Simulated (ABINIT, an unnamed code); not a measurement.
# AlOCl (Pmmn): one GW calculation in two programs, part 2 of 2

Aim: repeat a many-body step on AlOCl (Pmmn) in a second program.

ABINIT 10.8.3 and the unnamed code; PBEsol and many-body steps on it, plane waves. Known limits of the many-body steps: not at the basis limit; coarse k mesh.

So far. Step 3 (Screening, 4×4×2 mesh, 125 bands, screening to 141.5 eV): Local fields lower ε∞ by 14 %. On a Γ-centred mesh this coarse the value itself is usually too large, while a short band sum pulls it down. Step 4 (ABINIT, norm-conserving, Godby-Needs plasmon pole): The gap on the mesh goes from 5.75 eV to 8.65 eV, a correction of +2.90 eV.

### 6. ABINIT, norm-conserving, contour deformation

This step: G0W0 on PBEsol, plane waves, norm-conserving pseudopotentials.

Contents of run.abi:

```
acell 3*1.0 Angstrom
rprim 
  3.141440150000 0.000000000000 0.000000000000
  0.000000000000 3.619023340000 0.000000000000
  0.000000000000 0.000000000000 7.925986600000
ntypat 3
znucl 13 17 8
natom 6
typat 1 1 2 2 3 3
xred 
  0.500000000000 0.000000000000 0.896373420000
  0.000000000000 0.500000000000 0.103626580000
  0.000000000000 0.000000000000 0.685550880000
  0.500000000000 0.500000000000 0.314449120000
  0.500000000000 0.500000000000 0.951388750000
  0.000000000000 0.000000000000 0.048611250000
pp_dirpath "pseudos"
pseudos "Al.upf, Cl.upf, O.upf"
ecut 36
ngkpt 4 4 2
nshiftk 1
shiftk 0 0 0
kptopt 1
chksymbreak 0
istwfk *1
occopt 1
irdwfk 1
optdriver 4
nband 125
gwcalctyp 2
ecutsigx 36
symsigma 1
nkptgw 2
kptgw 
  0.5000000000 0.0000000000 0.0000000000
  0.0000000000 0.0000000000 0.0000000000
bdgw 
  15 18
  15 18
ecuteps 5.2
irdscr 1
indata_prefix "in"
outdata_prefix "out"
tmpdata_prefix "tmp"
```

The run is started by

```
$ OMP_NUM_THREADS=1 mpirun -n 4 abinit run.abi > log
```

Numbers of over 12 decimals in the logs are rounded to 6 here.

What it wrote:

```text
.Version 10.8.3 of ABINIT. v10.8.2 released Aug 2026.

 Symmetries : space group Pm m n (# 59); Bravais oP (primitive ortho.)
[... echo of the input left out ...]
== DATASET  1 ==================================================================
-   mpi_nproc: 4, omp_nthreads: 1 (-1 if OMP is not activated)

--- !DatasetInfo
iteration_state: {dtset: 1, }
dimensions: {natom: 6, nkpt: 18, mband: 125, nsppol: 1, nspinor: 1, nspden: 1, mpw: 6344, }
cutoff_energies: {ecut:  36.0, pawecutdg:  -1.0, }
electrons: {nelect:   3.20000000E+01, charge:   0.00000000E+00, occopt:   1.00000000E+00, tsmear:   1.00000000E-02, }

 SIGMA: Calculation of the GW corrections

 Based on a program developped by R.W. Godby, V. Olevano, G. Onida, and L. Reining.
 Incorporated in ABINIT by V. Olevano, G.-M. Rignanese, and M. Torrent.
.Using double precision arithmetic ; gwpc =  8

[... cell and pseudopotentials left out ...]
--------------------------------------------------------------------------------

 ==== K-mesh for the wavefunctions ====
 Number of points in the irreducible wedge :    18
[... list of points left out ...]
 Together with  8 symmetry operations and time-reversal symmetry
 yields    32 points in the full Brillouin Zone.

 ==== Q-mesh for screening function ====
 Number of points in the irreducible wedge :    18
[... list of points left out ...]
 Together with  8 symmetry operations and time-reversal symmetry
 yields    32 points in the full Brillouin Zone.

 vcoul_init : cutoff-mode = AUXILIARY_FUNCTION
 q-points for optical limit:   1
     1)      0.000010    0.000020    0.000030
 setmesh: FFT mesh size selected  =    36x   40x   81
          total number of points  =       116640

 Number of electrons calculated from density =   32.0000; Expected =   32.0000
[...]
number of omega for Sigma on real axis              0
 max omega for Sigma on real axis  [eV]           0.00
 zcut for avoiding poles [eV]                     0.10

 EPSILON^-1 parameters (SCR file):
 dimension of the eps^-1 matrix on file            339
 dimension of the eps^-1 matrix used               339
 number of plane-waves for wavefunctions          6247
 number of bands                                   125
 number of q-points in IBZ                          18
 number of frequencies                              24
 number of real frequencies                         16
 number of imag frequencies                          8

 matrix elements of self-energy operator (all in [eV])

 Perturbative Calculation

--- !SelfEnergy_ee
iteration_state: {dtset: 1, }
kpoint     : [   0.500,    0.000,    0.000, ]
spin       : 1
KS_gap     :    6.924
QP_gap     :   10.122
Delta_QP_KS:    3.199
data: !SigmaeeData |
     Band     E0 <VxcDFT>   SigX SigC(E0)      Z dSigC/dE  Sig(E)    E-E0       E
       15   2.194 -14.573 -19.074   2.419   0.805  -0.243 -16.248  -1.676   0.518
       15   0.000   0.000   0.000   0.000   0.000   0.000   0.000   0.000   0.000
       16   2.194 -14.573 -19.074   2.419   0.805  -0.243 -16.248  -1.676   0.518
[...]
--- !SelfEnergy_ee
iteration_state: {dtset: 1, }
kpoint     : [   0.000,    0.000,    0.000, ]
spin       : 1
KS_gap     :    5.982
QP_gap     :    8.677
Delta_QP_KS:    2.695
data: !SigmaeeData |
     Band     E0 <VxcDFT>   SigX SigC(E0)      Z dSigC/dE  Sig(E)    E-E0       E
[...]
18   9.101 -10.147  -4.895  -3.544   0.851  -0.176  -8.694   1.453  10.553
       18   0.000   0.000   0.000  -0.000   0.000   0.000  -0.000  -0.000  -0.000

== END DATASET(S) ==============================================================
================================================================================

 -outvars: echo values of variables after computation  --------
           etotal      0.0000000000E+00
            nband         125
             nkpt          18
          spgroup          59
 [... the other variables as echoed above ...]

 Calculation completed.
```

Numbers from this step:

```
G0W0 gap on the points computed              : 8.634 eV
starting gap on the mesh                     : 5.750 eV
k of the valence top                         : 0.5, 0, 0
k of the conduction bottom                   : 0, 0, 0
Z at the valence top                         : 0.805
Z at the conduction bottom                   : 0.846
least direct G0W0 gap on the computed points : 8.677 eV
```

Against G0W0 in ABINIT (4×4×2 mesh, 125 bands, screening to 141.5 eV, Godby-Needs plasmon pole), the gap moves by −0.014 eV.

### 7. The unnamed code, norm-conserving, Godby-Needs plasmon pole

This step: unnamed code; G0W0 on PBEsol, plane waves, norm-conserving pseudopotentials.

Now the one-shot GW correction: screening in the RPA, then the self-energy of the levels asked for.

Contents of input.yaml:

```yaml
crystal:
  lattice:
    - [3.14144015, 0.0, 0.0]
    - [0.0, 3.61902334, 0.0]
    - [0.0, 0.0, 7.9259866]
  atoms:
    - { symbol: Al, position: [0.5, 0.0, 0.89637342] }
    - { symbol: Al, position: [0.0, 0.5, 0.10362658] }
    - { symbol: Cl, position: [0.0, 0.0, 0.68555088] }
    - { symbol: Cl, position: [0.5, 0.5, 0.31444912] }
    - { symbol: O, position: [0.5, 0.5, 0.95138875] }
    - { symbol: O, position: [0.0, 0.0, 0.04861125] }
kpoints:
  mp_grid: { grid: [4, 4, 2] }
hamiltonian:
  xc: pbesol
  pseudopotentials: { kind: nc, accuracy: standard }
scf:
  occupations: { method: fixed }
gw:
  n_empty_bands: 109
  ecut_chi: 141.5
  qp_bands: [v2, c2]
  qp_kpoints: [[0.5, 0.0, 0.0], [0.0, 0.0, 0.0]]
  screening: { model: godby_needs }
  pair_densities: pseudo
  plasmon_pole_fit_frequency: 22.1282
basis:
  ecutwfc: 979.61
```

The run is started by

```
$ dft run input.yaml --threads 4 --pin off --max-ram 14745MiB --backend cpu --events-out ev --progress --plain --runs-dir out
```

What it wrote:

```text
Warning: basis.ecutwfc = 979.61 eV is below the records' recommended 1142.878222 eV, and the density's cutoff is lower with it unless basis.ecutrho_ratio is high enough to keep the records' density cutoff: compare with a run at a higher cutoff
Engine: dft, aarch64-unknown-linux-gnu
Pseudopotentials: kind: nc
Pseudopotential: Al, nc, valence charge 3, recommended cutoff 544.227725 eV (normal), Al.nc.paw (PseudoDojo's, or run here from an input of PseudoDojo's; its table is named by hamiltonian.pseudopotentials.accuracy)
Pseudopotential: Cl, nc, valence charge 7, recommended cutoff 789.130201 eV (normal), Cl.nc.paw (PseudoDojo's, or run here from an input of PseudoDojo's; its table is named by hamiltonian.pseudopotentials.accuracy)
Pseudopotential: O, nc, valence charge 6, recommended cutoff 1142.878222 eV (normal), O.nc.paw (PseudoDojo's, or run here from an input of PseudoDojo's; its table is named by hamiltonian.pseudopotentials.accuracy)
Functional definition: PBEsol
  exchange = pbesol_x
  correlation = pbesol_c
Crystal: 6 atoms, lattice volume = 90.110 Å³
Basis set: ecut = 979.61 eV, 6247 PW (Γ)
Bands: 22, of which v1, the nominal top of the filled ones, is band 16 counted from 1 (15 counted from 0)
Symmetry: 8 space group operations
Space group: Pmmn (ITA 59), of the structure as read, at distance tolerance 4.5e-5 Å
k-points: 18 of 32
Non-local potential: Al, projectors of the file, l = 0: 2, l = 1: 2, l = 2: 2
Non-local potential: Cl, projectors of the file, l = 0: 2, l = 1: 2, l = 2: 2
Non-local potential: O, projectors of the file, l = 0: 2, l = 1: 2, l = 2: 1
Initial density: superposition of atomic densities (chi_scale 0.1, normalization cell, long waves kept (reshape's long-wave potential 0.16 eV rms))
Initial wavefunctions: pseudopotential atomic-orbital guess
Functional: x = pbesol(κ = 0.804, μ = 0.123457), c = pbesol(β = 0.046)
SCF iter   1: F=—  HF=-1925.806212 eV  |F-HF|=—  |Δ(HF+E_count)|=         —  Δρ=8.15e-2  dr2=7.31e0  ethr=3.10e-3  ⟨swp⟩=5.7  Hψ=2027  notcnv=0  defer=52
preconditioner: auto → none  [insulator: Δε(μ)=4.689 eV  Ē_g=15.443 eV  n_scr=16 (ndim 8)  ℏωp=22.1 eV  f_vac=0.018  ε∞_Penn≈3.1]
SCF iter   2: F=—  HF=-1924.396507 eV  |F-HF|=—  |Δ(HF+E_count)|=    1.41e0  Δρ=5.52e-2  dr2=2.75e0  ethr=3.10e-3  ⟨swp⟩=4.9  Hψ=1227  notcnv=0  defer=68
SCF iter   3: F=—  HF=-1923.718922 eV  |F-HF|=—  |Δ(HF+E_count)|=   6.78e-1  Δρ=1.53e-2  dr2=1.30e-1  ethr=3.10e-3  ⟨swp⟩=3.5  Hψ=935  notcnv=0  defer=62
SCF iter   4: F=—  HF=-1923.701914 eV  |F-HF|=—  |Δ(HF+E_count)|=   1.70e-2  Δρ=4.64e-3  dr2=1.83e-2  ethr=4.06e-4  ⟨swp⟩=3.1  Hψ=739  notcnv=0  defer=72
SCF iter   5: F=—  HF=-1923.699699 eV  |F-HF|=—  |Δ(HF+E_count)|=   2.22e-3  Δρ=8.74e-4  dr2=3.83e-4  ethr=5.71e-5  ⟨swp⟩=3.3  Hψ=665  notcnv=0  defer=72
SCF iter   6: F=—  HF=-1923.699689 eV  |F-HF|=—  |Δ(HF+E_count)|=   9.50e-6  Δρ=2.61e-4  dr2=2.13e-5  ethr=1.20e-6  ⟨swp⟩=2.1  Hψ=624  notcnv=0  defer=72
SCF iter   7: F=—  HF=-1923.699700 eV  |F-HF|=—  |Δ(HF+E_count)|=   1.08e-5  Δρ=5.23e-5  dr2=1.05e-6  ethr=6.65e-8  ⟨swp⟩=2.1  Hψ=655  notcnv=0  defer=66
SCF iter   8: F=-1923.699700 eV  HF=-1923.699700 eV  |F-HF|=1.23e-8  |Δ(HF+E_count)|=   4.34e-7  Δρ=5.35e-6  dr2=1.34e-8  ethr=3.13e-10  ⟨swp⟩=12.4  Hψ=2284  notcnv=0
SCF 1 converged in 8 iterations: F = -1923.699700 eV  dr2 = 1.34e-8
NSCF: frozen V_eff on 18 k-points
G₀W₀ screening: q 1/18
[... further progress lines ...]
SCF converged after 8 iterations
Free energy (F): -1923.699700 eV
Harris-Foulkes:  -1923.699700 eV  (|F-HF|=1.23e-8)
Internal energy: -1923.699700 eV  (E = F + TS)
E sigma→0 (E₀):  -1923.699700 eV
Fermi energy:    3.619964 eV
--- Per-component energies (eV) ---
  E_band       = -69.896093
  E_kinetic    = 971.125839
  E_local      = -1873.289273  (includes V_loc(G=0)·N_el)
  E_nonlocal   = -3.880984
  E_hartree    = 686.021492
  E_xc         = -532.600157
  E_vxc        = -535.894791  (∫ρ·V_xc dr)
  E_ewald      = -1171.076617
  E_smearing   = -0.000000  (= −TS)
  E_closure    = 0.000000  (closes the sum)
  Σ components = -1923.699700   (vs F -1923.699700, Δ=0.00e0)
--- Band table (eV; the first three rows and the last of 18) ---
  k-point 0: bands = [... 12 lower, 3.1978, 3.3046, 3.3207, 3.3870, 9.3652, 10.5213, 11.4070, 12.3480, ... 2 higher]
  k-point 1: bands = [... 12 lower, 3.1223, 3.2790, 3.2954, 3.4164, 10.2053, 10.4483, 11.3122, 12.1019, ... 2 higher]
  k-point 2: bands = [... 12 lower, 2.6805, 3.0341, 3.3298, 3.3492, 10.5335, 11.1966, 11.5819, 12.2985, ... 2 higher]
  k-point 17: bands = [... 12 lower, 2.5534, 2.5534, 2.7911, 2.7911, 10.6866, 10.6866, 11.4258, 11.4258, ... 2 higher]
--- G₀W₀: ω_p = 22.1282 eV, 32 q-points, 109 empty bands' worth ---
  eigenvalues of the whole cell's RPA ε∞ on this k-mesh (on a slab, of 1 + 4πα/V) = 2.7130, 2.7969, 3.3430; static W/v taken at q = 0 is 0.335150
  GN-PPA: 974096/3774215 pairs with Re ω̃² < 0 across q-mesh
  bands read: the sum over 125 bands ends inside a degenerate multiplet in 10 slots, whose members it reads at an even weight; the widest, k=4: bands 125 to 126 (counted from 1) at 1/2 each
    ik  band        ε_KS         Σx   Σc(E_QP)       V_xc       Z   E_QP_lin       E_QP  E_QP is
     0    15      3.3207   -20.0066     3.1666   -15.1629  0.8102     1.6293     1.6437  root
     0    16      3.3870   -20.2605     2.9776   -15.7158  0.8131     1.8074     1.8198  root
     0    17      9.3652    -6.7157    -3.6263   -11.4695  0.8453    10.4986    10.4927  root
     0    18     10.5213    -4.8943    -3.8817   -10.1463  0.8514    11.9004    11.8916  root
    12    15      3.6200   -19.2753     2.9373   -14.5711  0.8112     1.8389     1.8531  root
    12    16      3.6200   -19.2753     2.9373   -14.5711  0.8112     1.8389     1.8531  root
    12    17     10.5389    -6.5801    -3.5621   -11.5826  0.8410    11.9891    11.9793  root
    12    18     10.5389    -6.5801    -3.5621   -11.5826  0.8410    11.9891    11.9793  root
```

The job ended after 38 s (4 threads; peak memory 0.8 GiB; 2.3 min of CPU time).

This step gave:

```
G0W0 gap on the points computed : 8.640 eV
starting gap on the mesh        : 5.745 eV
Z at the valence top            : 0.8112
Z at the conduction bottom      : 0.8453
k of the valence top            : -0.5, 0, 0
k of the conduction bottom      : 0, 0, 0
gap by the linearised equation  : 8.660 eV
```

Against G0W0 in ABINIT (4×4×2 mesh, 125 bands, screening to 141.5 eV, Godby-Needs plasmon pole), the gap moves by −0.008 eV.

### 8. The unnamed code, PAW, contour deformation

This step: G0W0 on PBEsol, plane waves, PAW.

input.yaml, as its differences from that of step 7:

```diff
@@ -16,3 +16,2 @@
   xc: pbesol
-  pseudopotentials: { kind: nc, accuracy: standard }
 scf:
@@ -24,6 +23,2 @@
   qp_kpoints: [[0.5, 0.0, 0.0], [0.0, 0.0, 0.0]]
-  screening: { model: godby_needs }
-  pair_densities: pseudo
-  plasmon_pole_fit_frequency: 22.1282
-basis:
-  ecutwfc: 979.61
+  screening: { model: contour_deformation }
```

What it wrote:

```text
[...]
Crystal: 6 atoms, lattice volume = 90.110 Å³
Basis set: ecut = 420 eV, 1745 PW (Γ)
Bands: 22, of which v1, the nominal top of the filled ones, is band 16 counted from 1 (15 counted from 0)
Symmetry: 8 space group operations
[...]
k-points: 18 of 32
[...]
SCF iter   1: F=—  HF=-4301.688837 eV  |F-HF|=—  |Δ(HF+E_count)|=         —  Δρ=9.42e-3  dr2=6.63e-2  ethr=1.77e-3  ⟨swp⟩=5.1  Hψ=1834  notcnv=0  defer=64
[...]
SCF iter   7: F=-4301.669617 eV  HF=-4301.669617 eV  |F-HF|=6.88e-10  |Δ(HF+E_count)|=   1.88e-7  Δρ=3.97e-6  dr2=8.97e-9  ethr=3.13e-10  ⟨swp⟩=10.3  Hψ=1675  notcnv=0
SCF 1 converged in 7 iterations: F = -4301.669617 eV  dr2 = 8.97e-9
[...]
NSCF: frozen V_eff on 18 k-points
G₀W₀ screening: q 1/18
[... further progress lines ...]
SCF converged after 7 iterations
Free energy (F): -4301.669617 eV
[...]
Internal energy: -4301.669617 eV  (E = F + TS)
E sigma→0 (E₀):  -4301.669617 eV
Fermi energy:    3.620115 eV
[...]
--- Band table (eV; the first three rows and the last of 18) ---
  k-point 0: bands = [... 12 lower, 3.2036, 3.3110, 3.3223, 3.3942, 9.3514, 10.5130, 11.4018, 12.3465, ... 2 higher]
  k-point 1: bands = [... 12 lower, 3.1242, 3.2794, 3.3026, 3.4228, 10.1880, 10.4445, 11.3071, 12.1013, ... 2 higher]
  k-point 2: bands = [... 12 lower, 2.6789, 3.0385, 3.3367, 3.3557, 10.5309, 11.1955, 11.5718, 12.2891, ... 2 higher]
  k-point 17: bands = [... 12 lower, 2.5582, 2.5582, 2.7930, 2.7930, 10.6918, 10.6918, 11.4228, 11.4228, ... 2 higher]
--- G₀W₀: contour deformation, 5 samples at zero and on the imaginary axis and 1 off it, 32 q-points, 109 empty bands' worth ---
[...]
0    15      3.3223   -22.0220     3.1866   -17.4221  0.8028     1.8915     1.9090  root
     0    16      3.3942   -22.4475     2.9728   -18.1929  0.8080     2.0999     2.1125  root
     0    17      9.3514    -9.1936    -3.6182   -14.1917  0.8438    10.7427    10.7312  root
     0    18     10.5130    -6.7849    -3.8990   -12.2647  0.8487    12.1101    12.0938  root
    12    15      3.6201   -21.5288     2.9661   -17.0949  0.8044     2.1336     2.1522  root
    12    16      3.6201   -21.5288     2.9661   -17.0949  0.8044     2.1336     2.1522  root
    12    17     10.5431    -8.6504    -3.5918   -13.9211  0.8375    12.2410    12.2220  root
    12    18     10.5431    -8.6504    -3.5918   -13.9211  0.8375    12.2410    12.2220  root
```

Run time: 27 s. Hardware: 4 threads; peak memory 0.44 GiB.

Numbers from this step:

```
G0W0 gap on the points computed : 8.579 eV
starting gap on the mesh        : 5.731 eV
Z at the valence top            : 0.8044
Z at the conduction bottom      : 0.8438
k of the valence top            : -0.5, 0, 0
k of the conduction bottom      : 0, 0, 0
gap by the linearised equation  : 8.609 eV
```

Against G0W0 in ABINIT (4×4×2 mesh, 125 bands, screening to 141.5 eV, contour deformation), the gap moves by −0.055 eV.

### 9. The unnamed code, norm-conserving, contour deformation

This step: G0W0 on PBEsol, plane waves, norm-conserving pseudopotentials.

input.yaml, as its differences from that of step 8:

```diff
@@ -16,2 +16,3 @@
   xc: pbesol
+  pseudopotentials: { kind: nc, accuracy: standard }
 scf:
@@ -24 +25,4 @@
   screening: { model: contour_deformation }
+  pair_densities: pseudo
+basis:
+  ecutwfc: 979.61
```

What it wrote:

```text
[...]
Crystal: 6 atoms, lattice volume = 90.110 Å³
Basis set: ecut = 979.61 eV, 6247 PW (Γ)
Bands: 22, of which v1, the nominal top of the filled ones, is band 16 counted from 1 (15 counted from 0)
Symmetry: 8 space group operations
[...]
k-points: 18 of 32
[...]
0    17      9.3652    -6.7157    -3.6315   -11.4695  0.8422    10.4950    10.4875  root
     0    18     10.5213    -4.8943    -3.8938   -10.1463  0.8475    11.8914    11.8795  root
    12    15      3.6200   -19.2753     2.9474   -14.5711  0.8025     1.8360     1.8633  root
    12    16      3.6200   -19.2753     2.9474   -14.5711  0.8025     1.8360     1.8633  root
    12    17     10.5389    -6.5801    -3.5757   -11.5826  0.8363    11.9792    11.9658  root
    12    18     10.5389    -6.5801    -3.5757   -11.5826  0.8363    11.9792    11.9658  root
[key lines of the parts left out:]
SCF converged after 8 iterations
Free energy (F): -1923.699700 eV
Fermi energy:    3.619964 eV
```

Run time: 39 s. Hardware: 4 threads; peak memory 0.78 GiB.

This step gave:

```
G0W0 gap on the points computed : 8.624 eV
starting gap on the mesh        : 5.745 eV
k of the valence top            : -0.5, 0, 0
k of the conduction bottom      : 0, 0, 0
gap by the linearised equation  : 8.659 eV
```

Against G0W0 in ABINIT (4×4×2 mesh, 125 bands, screening to 141.5 eV, contour deformation), the gap moves by −0.010 eV.

### 10. Side by side

Times are wall times on the hardware named with each run. The host was busy with other work, so they are no guide to cost.

| run | mesh | bands | screening cutoff (eV) | DFT gap (eV) | gap on the mesh (eV) | direct (eV) | ε∞ used | time |
| --- | --- | --- | --- | --- | --- | --- | --- | --- |
| ABINIT, norm-conserving, Godby-Needs plasmon pole | 4×4×2 | 125 | 141.5 | 5.750 | 8.648 | 8.677 | 2.85 | - |
| ABINIT, norm-conserving, contour deformation | 4×4×2 | 125 | 141.5 | 5.750 | 8.634 | 8.677 | 2.85 | - |
| unnamed code, norm-conserving, Godby-Needs plasmon pole | 4×4×2 | 125 | 141.5 | 5.745 | 8.640 | - | 2.95 | 38 s |
| unnamed code, PAW, contour deformation | 4×4×2 | 125 | 141.5 | 5.731 | 8.579 | - | 2.96 | 27 s |
| unnamed code, norm-conserving, contour deformation | 4×4×2 | 125 | 141.5 | 5.745 | 8.624 | - | 2.95 | 39 s |

### 11. Outcome

| Property | Result |
| --- | --- |
| ABINIT, norm-conserving, Godby-Needs plasmon pole | 8.648 eV |
| ABINIT, norm-conserving, contour deformation | 8.634 eV |
| unnamed code, norm-conserving, Godby-Needs plasmon pole | 8.640 eV |
| unnamed code, PAW, contour deformation | 8.579 eV |
| unnamed code, norm-conserving, contour deformation | 8.624 eV |
| known limits | not at the basis limit; coarse k mesh |

**Reading.** The unnamed code, norm-conserving, Godby-Needs plasmon pole lies −0.008 eV from ABINIT, norm-conserving, Godby-Needs plasmon pole; the starts differ by −0.005 eV and the shifts by −0.004 eV. The unnamed code solves the quasiparticle equation for its root while ABINIT linearises it; linearised, the unnamed code gives 8.660 eV, +0.012 eV from ABINIT. The unnamed code, PAW, contour deformation lies −0.055 eV from ABINIT, norm-conserving, contour deformation; the starts differ by −0.018 eV and the shifts by −0.037 eV. The unnamed code solves the quasiparticle equation for its root while ABINIT linearises it; linearised, the unnamed code gives 8.609 eV, −0.025 eV from ABINIT. The unnamed code, norm-conserving, contour deformation lies −0.010 eV from ABINIT, norm-conserving, contour deformation; the starts differ by −0.005 eV and the shifts by −0.005 eV. The unnamed code solves the quasiparticle equation for its root while ABINIT linearises it; linearised, the unnamed code gives 8.659 eV, +0.025 eV from ABINIT. Rows with PAW differ in potentials and in the treatment of core-valence exchange; only pairs with norm-conserving files and the same frequency model test the programs themselves. The unnamed code builds its density on the GW mesh itself and its time holds the whole chain; ABINIT read a density from a denser mesh. Bands and cutoff are finite, so the gap is not at the basis limit. The miss can reach some tenths of an eV and take either sign; the mesh is an error of its own. In the G0W0 runs levels were corrected at 2 k points alone, so a gap called «on the mesh» is the least over those, and an edge elsewhere would be missed. The 4×4×2 mesh is coarse for this cell (its supercell is 13 Å along the shortest edge). The RPA ε∞ on it, from the PBEsol start, is 2.71, 2.80 and 3.34; such meshes misread the long-range screening, most where the gap is narrow.

[Paths, hosts, dates, memory and timing lines, banners, echoed tables and standing remarks are left out of the program output.]

[Logs are printed without paths, hosts, clocks, repeated set-up lines and the standing remarks that a program may print on its own settings, such as how far it seeks lower states.]

[Runs of the session that timed out or met a known fault of the program may be left out.]

[Hosts, paths, dates, database ids (printed as entryN), source tags and the programs' standing remarks are cut or masked in the printed files.]

[G0W0 gaps are taken among the corrected bands and points alone; a level outside them can change the order at an edge.]

[Where the unnamed code stands beside ABINIT at settings called matched, ABINIT's density can come from a denser mesh and the files from another edition; pairs whose starting gaps differed by over 0.03 eV were left out, so agreement reads better than it is.]
